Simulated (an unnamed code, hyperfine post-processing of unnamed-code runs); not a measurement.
## Fermi-contact shifts in Ga2CoS4

Wanted: contact shifts and dipolar anisotropies of 71Ga and 33S in paramagnetic Ga2CoS4 at 320 K.

Method: DFT, PBEsol+U, plane-wave PAW, default files (PAW set soft_2), collinear spin, scalar-relativistic, in the unnamed code.

In doubt: where a d or f shell is part filled, a hybrid can land on a higher state (unnamed code), so the values of those runs are not to be relied on.

## (1) The starting structure

Symmetry: I-4, No. 82, tetragonal system. The conventional cell has a = 5.292 Å, b = 5.292 Å, c = 10.514 Å, α = 90.00°, β = 90.00°, γ = 90.00°. Ga has 4 S at 2.30 Å nearest. Nearest to Ga lie 4 S at 2.30 Å. Co has 4 S at 2.31 Å nearest. S has 2 Ga at 2.30 Å and 1 Co at 2.31 Å nearest. Nearest to S lie 2 Ga at 2.30 Å and 1 Co at 2.31 Å. S has 2 Ga at 2.30 Å and 1 Co at 2.31 Å nearest. Farther neighbours and most contacts between anions are not listed.

The cell is a computed entry of the Materials Project; it need not be the form that is stable at ambient conditions. The run's cell holds 14 atoms, a multiple of the primitive cell, so that one ion can be reversed against another. The atoms were relaxed beforehand at this level of theory at fixed cell, with all moments parallel.

## (2) All moments parallel

With all Co moments parallel, the spin density at each nucleus is that of the fully magnetised paramagnet. A Hubbard U holds the open shell closer to the ion than the plain functional does, which changes how much spin reaches the ligands.

input.yaml reads:

```yaml
crystal:
  lattice:
    - [10.583976, 0.0, 0.0]
    - [0.0, 5.291988, 0.0]
    - [-2.645994, -2.645994, 5.256855]
  atoms:
    - { symbol: Ga, position: [0.3750002602, 0.2500007299, 0.5000006677] }
    - { symbol: Ga, position: [0.8750002602, 0.2500007299, 0.5000006677] }
    - { symbol: Ga, position: [0.250000381, 0.5000001967, 6.154e-07] }
    - { symbol: Ga, position: [0.750000381, 0.5000001967, 6.154e-07] }
    - { symbol: Co, position: [-6.829e-07, -1.569e-07, 5.102e-07], spin: 3.0 }
    - { symbol: Co, position: [0.4999993171, -1.569e-07, 5.102e-07], spin: 3.0 }
    - { symbol: S, position: [0.0635827152, 0.6259762863, 0.7437571501] }
    - { symbol: S, position: [0.5635827152, 0.6259762863, 0.7437571501] }
    - { symbol: S, position: [0.1870120036, 0.3834089207, 0.2562423681] }
    - { symbol: S, position: [0.6870120036, 0.3834089207, 0.2562423681] }
    - { symbol: S, position: [0.4411109289, 0.8728350757, 0.2562448545] }
    - { symbol: S, position: [0.9411109289, 0.8728350757, 0.2562448545] }
    - { symbol: S, position: [0.308294394, 0.1177789475, 0.743753834] }
    - { symbol: S, position: [0.808294394, 0.1177789475, 0.743753834] }
magnetization:
  spin_polarized: true
kpoints:
  mp_grid: { grid: [3, 5, 5] }
scf:
  lower_state_search: "off"
  occupations: { method: fermi_dirac, width: 0.02 }
hamiltonian:
  xc: pbesol
  hubbard: [{ species: Co, l: d, u_eff: 3.3 }]
output:
  efg:
    contact_densities: true
    quadrupole_moments_barn: { Ga: 0.107, Co: 0.42, S: -0.0694 }
  forces: false
  write_density: true
  write_potential: true
  elf: true
  volumetric_format: npy
```

Launch:

```
> dft run input.yaml --threads 4 --pin off --max-ram 8192MiB --backend cpu --events-out ev --progress --plain --runs-dir out
```

Numbers of over 12 decimals in the logs are rounded to 6 here.

The program printed:

```text
[a pick of lines, long numbers rounded; other set-up, energy and force rows are left out]
Functional definition: PBEsol
Crystal: 14 atoms, lattice volume = 294.438 Å³
Basis set: ecut = 420 eV, 5771 PW (Γ)
Symmetry: 2 space group operations
Magnetic group: BNS 82.39 (UNI 699), of the structure as read, at distance tolerance 6.7e-5 Å
k-points: 38 of 75 (time reversal used)
Functional: x = pbesol(κ = 0.804, μ = 0.123457), c = pbesol(β = 0.046)
SCF iter   1: F=—  HF=-32240.904333 eV  |F-HF|=—  |Δ(HF+E_count)|=         —  Δρ=3.73e-2 (↑2.02e-2 ↓3.73e-2)  dr2=5.37e0  dr2_m=1.24e0  M=6.000 μB ∫|m|=6.010 μB  β_m=0.30  ethr=3.10e-3  ⟨swp⟩=6.1  Hψ=24204  notcnv=0  defer=24
preconditioner: auto → Resta (q_TF=auto, 2.393 Å⁻¹)  ε∞=4.8  [insulator: Δε(μ)=0.053 eV  Ē_g=11.988 eV  σ=0.020 eV  W_gap=0.57  n_scr=70 (ndim 8)  ℏωp=23.5 eV  f_vac=0.000  D(μ)=1.70/eV (n_scr^D=2)  ε∞_Penn≈4.8]
SCF iter   2: F=—  HF=-32241.584690 eV  |F-HF|=—  |Δ(HF+E_count)|=   6.80e-1  Δρ=2.43e-2 (↑2.43e-2 ↓2.26e-2)  dr2=2.27e0  dr2_m=5.95e-1  M=6.000 μB ∫|m|=6.037 μB  β_m=0.30  ethr=3.10e-3  ⟨swp⟩=2.3  Hψ=9090  notcnv=0  defer=637
SCF iter   3: F=—  HF=-32242.164319 eV  |F-HF|=—  |Δ(HF+E_count)|=   5.80e-1  Δρ=2.14e-2 (↑1.73e-2 ↓2.14e-2)  dr2=1.08e0  dr2_m=6.53e-1  M=6.000 μB ∫|m|=6.026 μB  β_m=0.30  ethr=1.70e-3  ⟨swp⟩=2.0  Hψ=7661  notcnv=0  defer=634
SCF iter   4: F=—  HF=-32242.539159 eV  |F-HF|=—  |Δ(HF+E_count)|=   3.75e-1  Δρ=1.46e-2 (↑1.32e-2 ↓1.46e-2)  dr2=5.89e-1  dr2_m=3.03e-1  M=6.000 μB ∫|m|=6.029 μB  β_m=0.65  ethr=8.10e-4  ⟨swp⟩=1.6  Hψ=7325  notcnv=0  defer=671
SCF iter   5: F=—  HF=-32243.073438 eV  |F-HF|=—  |Δ(HF+E_count)|=   5.34e-1  Δρ=1.06e-2 (↑5.78e-3 ↓1.06e-2)  dr2=5.34e-1  dr2_m=1.81e-2  M=6.000 μB ∫|m|=6.031 μB  β_m=0.49  ethr=4.40e-4  ⟨swp⟩=2.0  Hψ=11305  notcnv=0  defer=831
SCF iter   6: F=—  HF=-32242.994837 eV  |F-HF|=—  |Δ(HF+E_count)|=   7.86e-2  Δρ=2.04e-3 (↑9.19e-4 ↓2.04e-3)  dr2=2.34e-2  dr2_m=2.52e-3  M=6.000 μB ∫|m|=6.038 μB  β_m=0.68  ethr=3.98e-4  ⟨swp⟩=2.2  Hψ=9410  notcnv=0  defer=838
SCF iter   7: F=—  HF=-32242.999054 eV  |F-HF|=—  |Δ(HF+E_count)|=   4.22e-3  Δρ=6.29e-4 (↑3.67e-4 ↓6.29e-4)  dr2=3.03e-3  dr2_m=1.46e-4  M=6.000 μB ∫|m|=6.038 μB  β_m=0.84  ethr=1.74e-5  ⟨swp⟩=2.2  Hψ=8330  notcnv=0  defer=838
SCF iter   8: F=—  HF=-32243.000687 eV  |F-HF|=—  |Δ(HF+E_count)|=   1.63e-3  Δρ=3.04e-4 (↑2.26e-4 ↓3.04e-4)  dr2=5.44e-4  dr2_m=1.46e-5  M=6.000 μB ∫|m|=6.038 μB  β_m=0.73  ethr=2.26e-6  ⟨swp⟩=2.0  Hψ=10481  notcnv=0  defer=838
SCF iter   9: F=—  HF=-32243.000613 eV  |F-HF|=—  |Δ(HF+E_count)|=   7.47e-5  Δρ=2.24e-4 (↑9.77e-5 ↓2.24e-4)  dr2=2.27e-4  dr2_m=1.55e-5  M=6.000 μB ∫|m|=6.038 μB  β_m=0.86  ethr=4.06e-7  ⟨swp⟩=2.0  Hψ=8753  notcnv=0  defer=838
SCF iter  10: F=—  HF=-32243.000767 eV  |F-HF|=—  |Δ(HF+E_count)|=   1.55e-4  Δρ=9.51e-5 (↑4.00e-5 ↓9.51e-5)  dr2=2.02e-5  dr2_m=4.38e-6  M=6.000 μB ∫|m|=6.038 μB  β_m=0.93  ethr=1.69e-7  ⟨swp⟩=2.1  Hψ=9430  notcnv=0  defer=838
SCF iter  11: F=—  HF=-32243.001067 eV  |F-HF|=—  |Δ(HF+E_count)|=   3.00e-4  Δρ=9.31e-5 (↑4.21e-5 ↓9.31e-5)  dr2=2.95e-5  dr2_m=3.05e-6  M=6.000 μB ∫|m|=6.038 μB  β_m=0.97  ethr=1.51e-8  ⟨swp⟩=2.0  Hψ=10782  notcnv=0  defer=838
SCF iter  12: F=—  HF=-32243.001168 eV  |F-HF|=—  |Δ(HF+E_count)|=   1.00e-4  Δρ=7.91e-5 (↑6.26e-5 ↓7.91e-5)  dr2=3.74e-5  dr2_m=4.40e-7  M=6.000 μB ∫|m|=6.038 μB  β_m=0.98  ethr=1.51e-8  ⟨swp⟩=2.2  Hψ=10745  notcnv=0  defer=838
SCF iter  13: F=—  HF=-32243.001174 eV  |F-HF|=—  |Δ(HF+E_count)|=   6.21e-6  Δρ=3.04e-5 (↑1.33e-5 ↓3.04e-5)  dr2=4.38e-6  dr2_m=2.55e-7  M=6.000 μB ∫|m|=6.038 μB  β_m=0.93  ethr=1.51e-8  ⟨swp⟩=2.0  Hψ=7897  notcnv=0  defer=838
SCF iter  14: F=—  HF=-32243.001175 eV  |F-HF|=—  |Δ(HF+E_count)|=   1.61e-6  Δρ=3.96e-6 (↑2.94e-6 ↓3.96e-6)  dr2=1.07e-7  dr2_m=5.31e-9  M=6.000 μB ∫|m|=6.038 μB  β_m=0.90  ethr=3.27e-9  ⟨swp⟩=2.0  Hψ=10710  notcnv=0  defer=838
SCF iter  15: F=—  HF=-32243.001176 eV  |F-HF|=—  |Δ(HF+E_count)|=   2.49e-7  Δρ=3.33e-6 (↑2.62e-6 ↓3.33e-6)  dr2=7.52e-8  dr2_m=1.12e-9  M=6.000 μB ∫|m|=6.038 μB  β_m=0.70  ethr=7.46e-11  ⟨swp⟩=10.6  Hψ=25437  notcnv=0
SCF iter  16: F=-32243.001176 eV  HF=-32243.001176 eV  |F-HF|=4.82e-9  |Δ(HF+E_count)|=   4.13e-8  Δρ=6.66e-7 (↑6.66e-7 ↓6.18e-7)  dr2=5.11e-9  dr2_m=1.04e-10  M=6.000 μB ∫|m|=6.038 μB  ethr=5.61e-11  ⟨swp⟩=3.2  Hψ=13729  notcnv=0
SCF 1 converged in 16 iterations: F = -32243.001176 eV  dr2 = 5.11e-9
SCF converged after 16 iterations
Magnetization: 6.0000 μB (70.0000 up, 64.0000 down)
Absolute magnetization: 6.0354 μB (∫|ρ↑−ρ↓|, with the PAW one-centre terms)
Per-site moments (μB) at R_I (Å): [(0.00752464, 0.947427), (0.00752464, 0.947427), (0.010624, 0.949620), (0.010624, 0.949620), (2.381705, 0.952600), (2.381705, 0.952600), (0.056296, 0.947427), (0.056296, 0.947427), (0.056297, 0.947431), (0.056297, 0.947431), (0.056297, 0.947430), (0.056297, 0.947430), (0.056294, 0.947427), (0.056294, 0.947427)]
Free energy (F): -32243.001176 eV
Fermi energy:    6.384740 eV
--- PAW observables at the nuclei: V_zz in 10²¹ V/m², potentials from the cell's mean, atoms counted from 1 ---
  atom   1  Ga V_zz =    -0.757960   η = 0.0007   by run symmetry: allowed   C_q = -1.9610 MHz
            electrostatic potential = -4128.558333 V   contact ρ = 187040.054484 e/Å³   contact ρ_s (e/Å³): all electrons +0.294665, valence +0.293310
  atom   2  Ga V_zz =    -0.757960   η = 0.0007   by run symmetry: allowed   C_q = -1.9610 MHz
            electrostatic potential = -4128.558333 V   contact ρ = 187040.054484 e/Å³   contact ρ_s (e/Å³): all electrons +0.294665, valence +0.293310
  atom   3  Ga V_zz =    +0.140967   η = 0.0023   by run symmetry: allowed   C_q = +0.3647 MHz
            electrostatic potential = -4128.507592 V   contact ρ = 187039.830896 e/Å³   contact ρ_s (e/Å³): all electrons +0.544037, valence +0.540052
  atom   4  Ga V_zz =    +0.140967   η = 0.0023   by run symmetry: allowed   C_q = +0.3647 MHz
            electrostatic potential = -4128.507592 V   contact ρ = 187039.830896 e/Å³   contact ρ_s (e/Å³): all electrons +0.544037, valence +0.540052
  atom   5  Co V_zz =    +1.306981   η = 0.0001   by run symmetry: allowed   C_q = +13.2731 MHz
            electrostatic potential = -3380.276965 V   contact ρ = 114434.192089 e/Å³   contact ρ_s (e/Å³): all electrons -1.899422, valence +4.323287
  atom   6  Co V_zz =    +1.306981   η = 0.0001   by run symmetry: allowed   C_q = +13.2731 MHz
            electrostatic potential = -3380.276965 V   contact ρ = 114434.192089 e/Å³   contact ρ_s (e/Å³): all electrons -1.899422, valence +4.323287
  atom   7  S  V_zz =    -9.933762   η = 0.6060   by run symmetry: allowed   C_q = +16.6697 MHz
            electrostatic potential = -1632.198945 V   contact ρ = 19700.818941 e/Å³   contact ρ_s (e/Å³): all electrons +0.513948, valence +0.532911
  atom   8  S  V_zz =    -9.933762   η = 0.6060   by run symmetry: allowed   C_q = +16.6697 MHz
            electrostatic potential = -1632.198945 V   contact ρ = 19700.818941 e/Å³   contact ρ_s (e/Å³): all electrons +0.513948, valence +0.532911
  atom   9  S  V_zz =    -9.933936   η = 0.6058   by run symmetry: allowed   C_q = +16.6700 MHz
            electrostatic potential = -1632.198943 V   contact ρ = 19700.818893 e/Å³   contact ρ_s (e/Å³): all electrons +0.513934, valence +0.532897
  atom  10  S  V_zz =    -9.933936   η = 0.6058   by run symmetry: allowed   C_q = +16.6700 MHz
            electrostatic potential = -1632.198943 V   contact ρ = 19700.818893 e/Å³   contact ρ_s (e/Å³): all electrons +0.513934, valence +0.532897
  atom  11  S  V_zz =    -9.933564   η = 0.6059   by run symmetry: allowed   C_q = +16.6694 MHz
            electrostatic potential = -1632.198925 V   contact ρ = 19700.818974 e/Å³   contact ρ_s (e/Å³): all electrons +0.513913, valence +0.532876
  atom  12  S  V_zz =    -9.933564   η = 0.6059   by run symmetry: allowed   C_q = +16.6694 MHz
            electrostatic potential = -1632.198925 V   contact ρ = 19700.818974 e/Å³   contact ρ_s (e/Å³): all electrons +0.513913, valence +0.532876
  atom  13  S  V_zz =    -9.933423   η = 0.6059   by run symmetry: allowed   C_q = +16.6691 MHz
            electrostatic potential = -1632.198956 V   contact ρ = 19700.818963 e/Å³   contact ρ_s (e/Å³): all electrons +0.513885, valence +0.532848
  atom  14  S  V_zz =    -9.933423   η = 0.6059   by run symmetry: allowed   C_q = +16.6691 MHz
            electrostatic potential = -1632.198956 V   contact ρ = 19700.818963 e/Å³   contact ρ_s (e/Å³): all electrons +0.513885, valence +0.532848
--- Band table (eV; the first three rows and the last of 76) ---
  k-point 0 ↑: bands = ["-90.4976", "-90.4975", "-53.9461", "-53.9461", "-53.8813", "-53.8813", "-53.8813", "-53.8813", "-8.9201", "-8.9043", "-8.9008", "-8.9008", "-8.8950", "-8.8700", "-8.7666", "-8.7098", "-8.7060", "-8.6883", "-8.6883", "-8.6819", "-8.6456", "-8.6442", "-8.6374", "-8.6345", "-8.6130", "-8.6104", "-8.5816", "-8.5814", "-7.8947", "-7.1762", "-6.6135", "-6.0682", "-5.9843", "-5.9059", "-5.8932", "-5 [...]
  k-point 1 ↑: bands = ["-90.4976", "-90.4975", "-53.9461", "-53.9461", "-53.8813", "-53.8813", "-53.8813", "-53.8813", "-8.9231", "-8.9031", "-8.9031", "-8.9009", "-8.8848", "-8.8687", "-8.7717", "-8.7437", "-8.7037", "-8.6835", "-8.6835", "-8.6805", "-8.6482", "-8.6441", "-8.6376", "-8.6345", "-8.6122", "-8.6104", "-8.5815", "-8.5810", "-7.7324", "-7.1984", "-6.5001", "-6.2532", "-6.1613", "-5.9055", "-5.9055", "-5 [...]
  k-point 2 ↑: bands = ["-90.4976", "-90.4976", "-53.9461", "-53.9461", "-53.8813", "-53.8813", "-53.8813", "-53.8813", "-8.9214", "-8.9068", "-8.9068", "-8.9029", "-8.8695", "-8.8545", "-8.8041", "-8.7686", "-8.7051", "-8.6814", "-8.6759", "-8.6759", "-8.6506", "-8.6442", "-8.6399", "-8.6345", "-8.6104", "-8.6092", "-8.5815", "-8.5806", "-7.3081", "-7.1850", "-6.7262", "-6.5772", "-6.1473", "-5.9336", "-5.9252", "-5 [...]
  k-point 37 ↓: bands = ["-87.6482", "-87.6481", "-51.1380", "-51.1380", "-51.0962", "-51.0962", "-51.0962", "-51.0962", "-8.9058", "-8.8963", "-8.8903", "-8.8882", "-8.8628", "-8.8328", "-8.7911", "-8.7444", "-8.6896", "-8.6868", "-8.6806", "-8.6799", "-8.6380", "-8.6369", "-8.6291", "-8.6275", "-8.6055", "-8.6036", "-8.5765", "-8.5764", "-7.4090", "-6.8089", "-6.6129", "-6.1248", "-6.1143", "-5.9173", "-5.8962", "- [...]
Occupation matrices written to <dir>
```

The job ended after 77 s (4 threads of Arm Neoverse V2, shared host; peak memory 1.9 GiB; 5 min of CPU time).

The cell holds 6.00 μB on 2 Co, so S = 1.50. The contact field is B = (2μ₀/3) μB ρ_s, 7.769 T for 1 e/Å³, and A_iso = γB/(2πS) sums over all ions. The valence part leaves out the polarisation of the shells that the files keep in the core (H has none; for Li and Na most or all inner electrons count as valence):

| site | atom | atoms in cell | links to Co | field (T) | valence part (T) | A_iso (MHz) |
| --- | --- | --- | --- | --- | --- | --- |
| Ga(1) | 1 | 2 | 4 Co through links of 108° (4) | 2.29 | 2.28 | 19.9 |
| Ga(2) | 3 | 2 | 4 Co through links of 108° (4) | 4.23 | 4.20 | 36.7 |
| S | 7 | 8 | bonded to 1 Co at 2.31 Å | 3.99 | 4.14 | 8.71 |

Spin density in the ab plane at fractional z = 0.000, with atoms of Ga and Co within 0.2 Å of it.

Ten even steps from '0' (0.00 × 1e0 e/Å³) to '9' (7.24 × 1e0 e/Å³), each cell a mean:
```
510000000000003510000000000003
000000000000000000000000000000
000000000000000000000000000000
000000000000000000000000000000
000000000000000000000000000000
000000000000000000000000000000
000000000000000000000000000000
000000000000000000000000000000
000000000000000000000000000000
000000000000000000000000000000
000000000000000000000000000000
000000000000000000000000000000
000000000000000000000000000000
100000000000001100000000000001
920000000000005920000000000005
```
Columns run along a (10.6 Å), rows up along b (5.3 Å). Atoms in or near the plane, at fractional coordinates: Ga at (0.25, 0.50), Ga at (0.75, 0.50), Co at (0.00, 0.00), Co at (0.50, 0.00).

## (3) One ion reversed at a time

Above the ordering point the moments are not free: their couplings set the Weiss constant, which scales every shift. Reversing one ion measures these couplings, and shows at once how much of each shift that ion sends.

input.yaml, as its differences from that of step 2:

```diff
@@ -10,4 +10,4 @@
     - { symbol: Ga, position: [0.750000381, 0.5000001967, 6.154e-07] }
-    - { symbol: Co, position: [-6.829e-07, -1.569e-07, 5.102e-07], spin: 3.0 }
-    - { symbol: Co, position: [0.4999993171, -1.569e-07, 5.102e-07], spin: 3.0 }
+    - { symbol: Co, position: [-6.829e-07, -1.569e-07, 5.102e-07], spin: -2.4 }
+    - { symbol: Co, position: [0.4999993171, -1.569e-07, 5.102e-07], spin: 2.4 }
     - { symbol: S, position: [0.0635827152, 0.6259762863, 0.7437571501] }
@@ -35,5 +35 @@
   forces: false
-  write_density: true
-  write_potential: true
-  elf: true
-  volumetric_format: npy
```

The program printed:

```text
[a pick of lines, long numbers rounded; other set-up, energy and force rows are left out]
[...]
atom   1  Ga V_zz =    -0.767730   η = 0.0120   by run symmetry: allowed   C_q = -1.9863 MHz
[...]
atom   2  Ga V_zz =    -0.767730   η = 0.0120   by run symmetry: allowed   C_q = -1.9863 MHz
[...]
atom   3  Ga V_zz =    +0.104014   η = 0.1169   by run symmetry: allowed   C_q = +0.2691 MHz
[...]
atom   4  Ga V_zz =    +0.104014   η = 0.1169   by run symmetry: allowed   C_q = +0.2691 MHz
[...]
atom   5  Co V_zz =    +1.178853   η = 0.0131   by run symmetry: allowed   C_q = +11.9719 MHz
[...]
atom   6  Co V_zz =    +1.178853   η = 0.0131   by run symmetry: allowed   C_q = +11.9719 MHz
[...]
atom   7  S  V_zz =    -9.970259   η = 0.5965   by run symmetry: allowed   C_q = +16.7309 MHz
[...]
atom   8  S  V_zz =    -9.970259   η = 0.5965   by run symmetry: allowed   C_q = +16.7309 MHz
[...]
atom   9  S  V_zz =    -9.989733   η = 0.5978   by run symmetry: allowed   C_q = +16.7636 MHz
[...]
atom  10  S  V_zz =    -9.989733   η = 0.5978   by run symmetry: allowed   C_q = +16.7636 MHz
[...]
atom  11  S  V_zz =    -9.969160   η = 0.5981   by run symmetry: allowed   C_q = +16.7291 MHz
[...]
atom  12  S  V_zz =    -9.969160   η = 0.5981   by run symmetry: allowed   C_q = +16.7291 MHz
[...]
atom  13  S  V_zz =    -9.990455   η = 0.5939   by run symmetry: allowed   C_q = +16.7648 MHz
[...]
atom  14  S  V_zz =    -9.990455   η = 0.5939   by run symmetry: allowed   C_q = +16.7648 MHz
[...]
Occupation matrices written to <dir>
```

The job ended after 41 s (4 threads; peak memory 1.8 GiB).

The parallel state has -32243.0012 eV at zero smearing. Each flip reverses one ion with all its periodic images. It gives an energy and, by half the change of the contact field, the share of that set of ions in each shift at 320 K (ppm; atoms of one site can get unlike shares):

| atom reversed | energy (eV) | change (meV) | Ga(1) | Ga(2) | S |
| --- | --- | --- | --- | --- | --- |
| Co5 | -32243.0193 | -18.2 | 2430 / 5580 | 7290 / 7500 | 2070 to 11900, 7 values |

In mean-field theory Θ = ΔE (S + 1) / (6 S k_B): Θ = -59 K. Couplings between an ion and its own images are missing, and in this cell images lie no farther than 1.2 times the shortest distance between magnetic ions, so couplings that may matter are lost and this Θ is not relied on. Θ = 0 is used for the shifts.

## (4) Other levels of theory

Spin transfer to the ligands hangs on how far the functional delocalises the open shell, so other levels show how much the fields depend on it.

Contact fields (T) with all moments parallel; times on 4 threads of Arm Neoverse V2, shared host. B3LYP ran on a 2×4×3 mesh, against 3×5×5 for the first row. Each level takes the cutoff that its files ask for.

| level | moment (μB) | time | Ga(1) | Ga(2) | S |
| --- | --- | --- | --- | --- | --- |
| PBEsol +U Co 3.3 eV | 6.00 | 77 s | 2.29 | 4.23 | 3.99 |
| PBEsol +U Co 3 eV | 6.00 | 61 s | 2.16 | 4.17 | 4.07 |
| r2SCAN +U Co 2 eV | 6.00 | 2.7 min | 1.26 | 3.22 | 4.73 |
| B3LYP (in doubt) | 6.00 | 7.3 min | 1.56 | 3.28 | 4.58 |

## (5) From fields to shifts

The shift is δ = B · g μB (S + 1) / (3 k_B (T − Θ)) with g = 2; at 320 K and Θ = 0 K one tesla gives 3499 ppm. The anisotropy is a sum over point dipoles on the Co ions, scaled alike; on atoms bound to Co, spin in their own p shell adds an anisotropy that this leaves out.

| site | nucleus | δ_iso (ppm) | with the calculated Θ | reduced anisotropy (ppm) | asymmetry |
| --- | --- | --- | --- | --- | --- |
| Ga(1) | 71Ga | 8010 | 6770 | 281 | 0.00 |
| Ga(2) | 71Ga | 14800 | 12500 | -486 | 0.00 |
| S | 33S | 14000 | 11800 | 1480 | 0.08 |

The reduced anisotropy is δ_zz − δ_iso, with zz the principal value farthest from δ_iso. The Weiss constant adds its own doubt: exchange couplings from semilocal functionals with a U can miss even their sign, and a Θ lower by 100 K would lower every shift by 24 %.

## (6) Summary of results

| Quantity | Value |
| --- | --- |
| spin of Co | 1.50 |
| Weiss constant, mean field (rough, not used) | -59 K |
| 71Ga contact shift at 320 K, Θ = 0 K | 8010, 14800 ppm |
| 33S contact shift at 320 K, Θ = 0 K | 14000 ppm |

**Reading.** At 320 K the Co moments shift 71Ga on Ga(1) by 8010 ppm, 71Ga on Ga(2) by 14800 ppm and 33S on S by 14000 ppm, scaled with a pure Curie law. No measured Weiss constant is at hand, and the one from single flips is too rough to scale with, so the shifts are given for a pure Curie law; each 30 K of Θ would move them by about 9 %. The flip reverses only 2 of the 4 nearest couplings; if all are alike and farther ones are small, Θ would be near -117 K, and at 320 K every shift would be 0.73 times the value at Θ = 0. The calculated Θ of -59 K would multiply them by 0.85. Over the levels shown that keep the moment and carry no mark, the field at Ga(1) runs from 1.26 T (r2SCAN +U Co 2 eV) to 2.29 T (PBEsol +U Co 3.3 eV). 2 further runs of this session (trial settings, or flips that did not finish) are not shown. All this holds only well above the ordering temperature and the strongest exchange, neither of which is computed. The orbital (chemical) shift and the pseudocontact shift from g anisotropy are not included. The moment is taken as spin only; Co in this state can carry an orbital part, which raises the real effective moment. For anions bound to the magnetic ion the point-dipole anisotropy lacks the spin in their own p orbitals, and their lines are broad and relax fast. The dipole sum is for a spherical crystallite; bulk susceptibility, which broadens real lines, and quadrupolar couplings are left out.

[Logs are printed without paths, hosts, clocks, repeated set-up lines and the standing remarks that a program may print on its own settings, such as how far it seeks lower states.]

[Hosts, paths, dates, database ids (printed as entryN), source tags and the programs' standing remarks are cut or masked in the printed files.]
